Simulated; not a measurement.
# Optical spectrum of HgS (Cinnabar), level by level, part 2 of 2

Aim: to see which settings the spectrum of HgS (Cinnabar) depends on, and what each costs.

DFT, PBE, plane-wave PAW, default files, scalar-relativistic, independent-particle optical response without local fields.

So far, electronic dielectric constant ε∞, mean over x, y and z (by symmetry where fewer were run): step 2 (spectrum) 9.21.

In doubt: masses and optical values from hybrid runs of this build are listed as unsure, which bears on optical spectra.

## 6. Spin-orbit coupling

Spin-orbit coupling splits p, d and f bands, most on heavy atoms, and doubles the states to solve for.

This step: DFT, PBE, plane-wave PAW, default files, with spin-orbit coupling, independent-particle optical response without local fields.

The input, input.yaml:

```yaml
crystal:
  lattice:
    - [4.145, 0.0, 0.0]
    - [-2.0725, 3.5896752987, 0.0]
    - [0.0, 0.0, 9.496]
  atoms:
    - { symbol: Hg, position: [0.2802, 0.2802, 0.0] }
    - { symbol: Hg, position: [0.0, 0.7198, 0.3333333333] }
    - { symbol: Hg, position: [0.7198, 0.0, 0.6666666667] }
    - { symbol: S, position: [0.5111, 0.5111, 0.5] }
    - { symbol: S, position: [0.0, 0.4889, 0.8333333333] }
    - { symbol: S, position: [0.4889, 0.0, 0.1666666667] }
kpoints:
  mp_grid: { grid: [6, 6, 3] }
scf:
  occupations: { method: fixed }
hamiltonian:
  xc: pbe
  pseudopotentials: { kind: paw_fr }
magnetization:
  noncollinear: true
  spin_orbit: true
output:
  optics:
    e_range: [0, 20]
    de: 0.05
    sigma: 0.1
    nscf_kmesh: { grid: [6, 6, 3] }
    bands: { spectra_wanted_up_to: 20 }
```

The run is started by

```sh
> dft run input.yaml --threads 4 --pin off --max-ram 8192MiB --backend cpu --events-out ev --progress --plain --runs-dir out
```

Numbers of over 12 decimals in the logs are rounded to 6 here.

Output:

```text
Engine: dft, x86_64-unknown-linux-gnu
Pseudopotentials: kind: paw_fr
Pseudopotential: Hg, paw_fr, valence charge 20, recommended cutoff 420 eV (normal), Hg.paw#standard-fr
Pseudopotential: S, paw_fr, valence charge 6, recommended cutoff 420 eV (normal), S.paw#standard-fr
Functional definition: PBE
  parameter kappa = 0.804
  parameter beta = 0.066725
  exchange = pbe_x(kappa = kappa, mu = beta*pi^2/3)
  correlation = pbe_c(beta = beta)
non-collinear run that drives no moment, with spin-orbit: no starting moment large enough to seed its density (crystal.atoms[].spin), no starting occupations that ask for one, no magnetisation constraint and no magnetic field, so the semilocal B_xc is pinned to zero
Crystal: 6 atoms, lattice volume = 141.293 Å³
Basis set: ecut = 420 eV, 2683 PW (Γ)
Bands: 94, of which v1, the nominal top of the filled ones, is band 78 counted from 1 (77 counted from 0)
Symmetry: 6 space group operations + 6 with time reversal
Magnetic group: BNS 154.42 (UNI 1272), of the structure as read, at distance tolerance 5.2e-5 Å
k-points: 17 of 108 (time reversal used)
Projection manifold: j_resolved (fully-relativistic pseudo-atomic orbitals)
Non-local potential: Hg, projectors of the file, l = 0: 3, l = 1: 4, l = 2: 4, l = 3: 2
Non-local potential: S, projectors of the file, l = 0: 2, l = 1: 4, l = 2: 4
PAW form: soft (Blöchl's): semilocal exchange-correlation on the pseudo side does not see the compensation charge
PAW one-centre angular grid: Hg, 590 points (default); XC on 64 Gauss nodes
PAW one-centre angular grid: S, 110 points (default); XC on 64 Gauss nodes
Initial density: superposition of atomic densities (chi_scale 0.1, normalization cell, long waves kept (reshape's long-wave potential 0.00 eV rms))
Initial wavefunctions: pseudopotential atomic-orbital guess
Functional: x = pbe(κ = 0.804, μ = 0.219515), c = pbe(β = 0.066725)
SCF iter   1: F=—  HF=-44269.466272 eV  |F-HF|=—  |Δ(HF+E_count)|=         —  Δρ=3.03e-2  dr2=1.20e0  dr2_m=0.00e0 (ungated)  ethr=3.10e-3  |M|=0.00e0 ∫|m|=0.00e0 μB  |m|>n=0.0e0 m-floor=0.0e0 τ_xc=0.0e0  β_m=0.30  ⟨swp⟩=5.3  Hψ=6121  notcnv=0  defer=192
preconditioner: auto → Resta (q_TF=auto, 2.471 Å⁻¹)  ε∞=6.1  [insulator: Δε(μ)=1.580 eV  Ē_g=10.207 eV  n_scr=36 (ndim 8)  ℏωp=23.0 eV  f_vac=0.009  ε∞_Penn≈6.1]
spin=Noncollinear: Resta preconditioning applied to the charge; magnetization (m_x, m_y, m_z) channels mix plain (no charge-response kernel on spin).
SCF iter   2: F=—  HF=-44269.311992 eV  |F-HF|=—  |Δ(HF+E_count)|=   1.54e-1  Δρ=2.14e-2  dr2=5.37e-1  dr2_m=0.00e0 (ungated)  ethr=1.54e-3  |M|=0.00e0 ∫|m|=0.00e0 μB  |m|>n=0.0e0 m-floor=0.0e0 τ_xc=0.0e0  β_m=0.60  ⟨swp⟩=1.5  Hψ=1868  notcnv=0  defer=183
SCF iter   3: F=—  HF=-44269.198679 eV  |F-HF|=—  |Δ(HF+E_count)|=   1.13e-1  Δρ=3.90e-3  dr2=1.71e-2  dr2_m=0.00e0 (ungated)  ethr=6.88e-4  |M|=0.00e0 ∫|m|=0.00e0 μB  |m|>n=0.0e0 m-floor=0.0e0 τ_xc=0.0e0  β_m=0.75  ⟨swp⟩=2.6  Hψ=2125  notcnv=0  defer=198
SCF iter   4: F=—  HF=-44269.200005 eV  |F-HF|=—  |Δ(HF+E_count)|=   1.33e-3  Δρ=9.66e-4  dr2=1.09e-3  dr2_m=0.00e0 (ungated)  ethr=2.19e-5  |M|=0.00e0 ∫|m|=0.00e0 μB  |m|>n=0.0e0 m-floor=0.0e0 τ_xc=0.0e0  β_m=0.87  ⟨swp⟩=2.9  Hψ=2589  notcnv=0  defer=204
SCF iter   5: F=—  HF=-44269.200454 eV  |F-HF|=—  |Δ(HF+E_count)|=   4.49e-4  Δρ=2.41e-4  dr2=6.60e-5  dr2_m=0.00e0 (ungated)  ethr=1.40e-6  |M|=0.00e0 ∫|m|=0.00e0 μB  |m|>n=0.0e0 m-floor=0.0e0 τ_xc=0.0e0  β_m=0.85  ⟨swp⟩=2.0  Hψ=2370  notcnv=0  defer=204
SCF iter   6: F=—  HF=-44269.200471 eV  |F-HF|=—  |Δ(HF+E_count)|=   1.68e-5  Δρ=6.65e-5  dr2=8.87e-6  dr2_m=0.00e0 (ungated)  ethr=8.46e-8  |M|=0.00e0 ∫|m|=0.00e0 μB  |m|>n=0.0e0 m-floor=0.0e0 τ_xc=0.0e0  β_m=0.93  ⟨swp⟩=2.0  Hψ=2565  notcnv=0  defer=175
SCF iter   7: F=—  HF=-44269.200483 eV  |F-HF|=—  |Δ(HF+E_count)|=   1.21e-5  Δρ=1.68e-5  dr2=5.73e-7  dr2_m=0.00e0 (ungated)  ethr=1.14e-8  |M|=0.00e0 ∫|m|=0.00e0 μB  |m|>n=0.0e0 m-floor=0.0e0 τ_xc=0.0e0  β_m=0.96  ⟨swp⟩=2.0  Hψ=2338  notcnv=0  defer=154
SCF iter   8: F=—  HF=-44269.200633 eV  |F-HF|=—  |Δ(HF+E_count)|=   1.50e-4  Δρ=3.67e-6  dr2=1.95e-8  dr2_m=0.00e0 (ungated)  ethr=7.34e-10  |M|=0.00e0 ∫|m|=0.00e0 μB  |m|>n=0.0e0 m-floor=0.0e0 τ_xc=0.0e0  β_m=0.98  ⟨swp⟩=2.0  Hψ=2317  notcnv=0  defer=154
SCF iter   9: F=—  HF=-44269.200633 eV  |F-HF|=—  |Δ(HF+E_count)|=   2.49e-8  Δρ=8.20e-7  dr2=8.44e-10  dr2_m=0.00e0 (ungated)  ethr=2.50e-11  |M|=0.00e0 ∫|m|=0.00e0 μB  |m|>n=0.0e0 m-floor=0.0e0 τ_xc=0.0e0  β_m=0.99  ⟨swp⟩=2.0  Hψ=2362  notcnv=0  defer=154
SCF iter  10: F=—  HF=-44269.200633 eV  |F-HF|=—  |Δ(HF+E_count)|=  6.69e-10  Δρ=1.14e-7  dr2=1.72e-11  dr2_m=0.00e0 (ungated)  ethr=1.08e-12  |M|=0.00e0 ∫|m|=0.00e0 μB  |m|>n=0.0e0 m-floor=0.0e0 τ_xc=0.0e0  β_m=1.00  ⟨swp⟩=2.0  Hψ=2362  notcnv=0  defer=154
SCF iter  11: F=-44269.200633 eV  HF=-44269.200633 eV  |F-HF|=2.18e-11  |Δ(HF+E_count)|=    0.00e0  Δρ=2.13e-8  dr2=6.26e-13  dr2_m=0.00e0 (ungated)  ethr=1.00e-12  |M|=0.00e0 ∫|m|=0.00e0 μB  |m|>n=0.0e0 m-floor=0.0e0 τ_xc=0.0e0  ⟨swp⟩=12.2  Hψ=6461  notcnv=0
SCF 1 converged in 11 iterations: F = -44269.200633 eV  dr2 = 6.26e-13
[...]
NSCF: frozen V_eff on 17 k-points
```

The job ended after 14 min (4 threads of Intel Xeon Platinum 8488C (Sapphire Rapids), shared host; peak memory 3.5 GiB).

The run was cut off at the time limit after its SCF cycle had converged; no result of it is taken.

## 7. Runs side by side

Missteps, static runs and runs along another axis are left out of this table.

Times are for 4 threads of Intel Xeon Platinum 8488C (Sapphire Rapids), shared host. The runs compared:

```csv
no.,run,"electronic dielectric constant ε∞, mean over x, y and z (by symmetry where fewer were run)",least direct gap on the mesh (eV),time,memory (GiB)
1,spectrum,9.205,1.448,1.8 min,1.5
2,"base functional on a coarse mesh, 5×5×2 (k not converged)",8.928,1.445,2.6 s,0.61
3,hybrid HSE06 (k not converged),6.591,2.310,5.2 min,1.8
4,functional LDA,9.940,1.320,1.8 min,1.5
```

## 8. What came out

```yaml
electronic_dielectric_constant_eps_infinity_mean_over_x_y_and_z_by_symmetry_where_fewer_were_run_independent_particles: 9.21
absorption_onset_first_axis_alpha_over_1e4_cm_minus1_or_the_direct_gap_if_that_lies_higher: 1.80 eV
main_peak_of_im_epsilon_first_axis: 3.97 eV
photocurrent_from_vertical_transitions_in_a_film_500_nm_thick_on_a_perfect_mirror_two_passes_am1p5g_no_front_reflection_all_carriers_collected: 20.9 mA/cm²
```

ε∞ moves most in “hybrid HSE06, against base functional on a coarse mesh, 5×5×2” (-26 %) and “functional LDA” (+8 %). The absorption coefficient passes 10⁴ cm⁻¹ at 1.80 eV, inside the visible range. Across the runs of step 7 the electronic dielectric constant ε∞, mean over x, y and z (by symmetry where fewer were run) runs from 6.59 (hybrid HSE06 (k not converged)) to 9.94 (functional LDA), while the wall time spans a factor of 121. Excitons and phonon-assisted transitions are missing, and so are local fields; PBE gaps are as a rule too small, which pulls the onset down and ε∞ up, while the missing spin-orbit coupling works the other way with such heavy atoms. In the base run ε includes the program's bounded estimate of what the bands above those summed add. Spin-orbit coupling is left out of the base run although heavy atoms are present. Besides steps told in other documents, this task had 1 step that ran out of time; those not told in a step above aren't shown.

[Logs are printed without paths, hosts, clocks, repeated set-up lines and the standing remarks that a program may print on its own settings, such as how far it seeks lower states.]

[Hosts, paths, dates, database ids (printed as entryN), source tags and the programs' standing remarks are cut or masked in the printed files.]
